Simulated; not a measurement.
## Sc (P6_3/mmc, 2 atoms in the cell): energy less the reference against volume, fitted and tested on a withheld row

System: Sc (P6_3/mmc, 2 atoms in the cell), 2 Sc in the cell. From the study “Sc (P6_3/mmc, 2 atoms in the cell): zone-centre modes under pressure”.

Method: DFT LDA, scalar-relativistic, plane waves, PAW; PAW set soft_1. Settings shared by all rows: cutoff 420 eV, 15×15×8 k-mesh. The PAW files were made for PBE; the program adapts parts of them to the functional of the run, but their partial waves stay those of PBE, an approximation that was not tested in this session. Only the zone centre was solved, so an instability at another wavevector cannot show here.

Each row is one cell with its response, relaxed at fixed volume as far as symmetry leaves anything free; energies are extrapolated to zero smearing, and E0 is that at rest; shape and atoms are relaxed in each cell where symmetry leaves them free; all runs use 15×15×8 k points and Methfessel-Paxton smearing of 0.2 eV.

Computed values, one withheld:

```tsv
volume (Å³/atom)	energy less the reference (meV/atom)
20.263	49.70
20.713	30.76
21.163	16.71
21.613	7.14
22.064	1.68
22.289	0.39
22.514	0.00
22.964	1.77
23.415	6.71
23.865	?
```

Fit the rows given and predict the energy less the reference at volume = 23.865 Å³/atom.

**Law.** Energy against volume follows the Birch–Murnaghan form, which is a polynomial in the Eulerian strain: third order, a cubic in t = (V/22.289)^(−2/3) − 1. In symbols, E = c0 + c1 t + c2 t² + c3 t³, with energy less the reference in meV/atom.

**Fit.** Least squares on 9 rows gives c0 = 0.38984, c1 = 124.06, c2 = 9784.56 and c3 = -3268.55.

```tsv
volume (Å³/atom)	t	computed	fit	computed − fit
20.263	0.065593	49.70	49.702	-0.002
20.713	0.050103	30.76	30.756	0.004
21.163	0.035163	16.71	16.708	0.002
21.613	0.020744	7.14	7.145	-0.005
22.064	0.0067869	1.68	1.681	-0.001
22.289	0	0.39	0.390	0.000
22.514	-0.0066737	0.00	-0.001	0.001
22.964	-0.019693	1.77	1.766	0.004
23.415	-0.032322	6.71	6.712	-0.002
```

The slope vanishes at t = -0.00632, so the minimum lies at V = 22.289 × (1 + t)^(−3/2) = 22.5 Å³/atom. There B = V d²E/dV² = (4/9)(1 + t)² (d²E/dt²) / V = 61.5 GPa.

**Prediction.** At volume = 23.865 Å³/atom, t = -0.044525, so the law predicts 14.552 meV/atom. The computed value is 14.57 meV/atom, 0.018 above the prediction. The row lies beyond the fitted rows, so this is an extrapolation. The miss is 6.6 times the rms residual of the fit, 0.003.

Measured cost of this study's runs, whether or not they are used above (LDA, Sc, 2 atoms, k-mesh 15×15×8, cutoff 420 eV), all on 4 threads of AMD EPYC 9B45 (Zen 5), shared host:

| run | runs | wall time |
| --- | --- | --- |
| cell relaxation | 12 | 1.1 to 2.5 s each |
| DFPT phonons | 10 | 5.5 to 6.1 s each |

[Logs are printed without paths, hosts, clocks, repeated set-up lines and the standing remarks that a program may print on its own settings, such as how far it seeks lower states.]

[Hosts, paths, dates, database ids (printed as entryN), source tags and the programs' standing remarks are cut or masked in the printed files.]
